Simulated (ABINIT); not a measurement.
Ba2TaBiO6 (R-3), treated twice.

```cif
data_structure
_symmetry_space_group_name_H-M 'P 1'
_symmetry_Int_Tables_number 1
_cell_length_a 6.0973
_cell_length_b 6.0973
_cell_length_c 6.0973
_cell_angle_alpha 60.587
_cell_angle_beta 60.587
_cell_angle_gamma 60.587
_cell_volume 162.41
loop_
_atom_site_label
_atom_site_type_symbol
_atom_site_fract_x
_atom_site_fract_y
_atom_site_fract_z
_atom_site_occupancy
Ba1 Ba 0.74882 0.74882 0.74882 1
Ba2 Ba 0.25118 0.25118 0.25118 1
Ta3 Ta 0.50000 0.50000 0.50000 1
Bi4 Bi 0.00000 0.00000 0.00000 1
O5 O 0.72551 0.21886 0.32204 1
O6 O 0.21886 0.32204 0.72551 1
O7 O 0.32204 0.72551 0.21886 1
O8 O 0.27449 0.78114 0.67797 1
O9 O 0.67797 0.27449 0.78114 1
O10 O 0.78114 0.67797 0.27449 1
```

The cell and positions are those that the Materials Project relaxed with its own functionals (PBE, PBE+U or r2SCAN), kept fixed. Spin-orbit coupling is left out unless a run names it.

The first (ABINIT, G0W0 on LDA, norm-conserving files, 2×2×2 mesh, 250 bands, screening to 130.6 eV, Godby-Needs plasmon pole) moved the gap on the mesh from 2.55 eV to 3.35 eV.

Q: What gap does the second give (ABINIT, evGW on LDA, norm-conserving files, 2×2×2 mesh, 250 bands, screening to 130.6 eV, Godby-Needs plasmon pole, carried to self-consistency)?

3.64 eV, that is +0.29 eV from the first. Updating W too weakens the screening and widens the gap further.

The 2×2×2 mesh is coarse for this cell, which bears on the long-range parts of exchange and screening.

Where an edge is built on 6p states of lead, bismuth or thallium, scalar-relativistic gaps usually stand too wide, by a few tenths to over one eV.

Measured cost of this study's runs, whether or not they are used above (ABINIT, LDA, Ba2TaBiO6, 10 atoms, cutoff 62 Ha), all on 4 MPI ranks of Arm Neoverse V1, shared host:

| run | k-mesh | bands | screening cutoff | frequencies | runs | wall time |
| --- | --- | --- | --- | --- | --- | --- |
| SCF | 4×4×4 | – | – | – | 1 | 18 min |
| states at fixed density | 2×2×2 | 274 | – | – | 1 | 8.4 min |
| screening | 2×2×2 | 250 | 4.8 Ha | plasmon pole | 1 | 8.4 min |
| G0W0 self-energy | 2×2×2 | 250 | 4.8 Ha | plasmon pole | 1 | 84 s |
| screening, one cycle | 2×2×2 | 250 | 4.8 Ha | plasmon pole | 6 | 2.5 to 6.4 min each |
| evGW self-energy, one cycle | 2×2×2 | 250 | 4.8 Ha | plasmon pole | 3 | 11 min each |

Each time is that of one step. Some steps read the files of earlier runs, which need not all be listed here.

[Paths, hosts, dates, memory and timing lines, banners, echoed tables and standing remarks are left out of the program output.]

[Logs are printed without paths, hosts, clocks, repeated set-up lines and the standing remarks that a program may print on its own settings, such as how far it seeks lower states.]

[Runs of the session that timed out or met a known fault of the program may be left out.]

[Hosts, paths, dates, database ids (printed as entryN), source tags and the programs' standing remarks are cut or masked in the printed files.]

[G0W0 gaps are taken among the corrected bands and points alone; a level outside them can change the order at an edge.]

[Where the unnamed code stands beside ABINIT at settings called matched, ABINIT's density can come from a denser mesh and the files from another edition; pairs whose starting gaps differed by over 0.03 eV were left out, so agreement reads better than it is.]
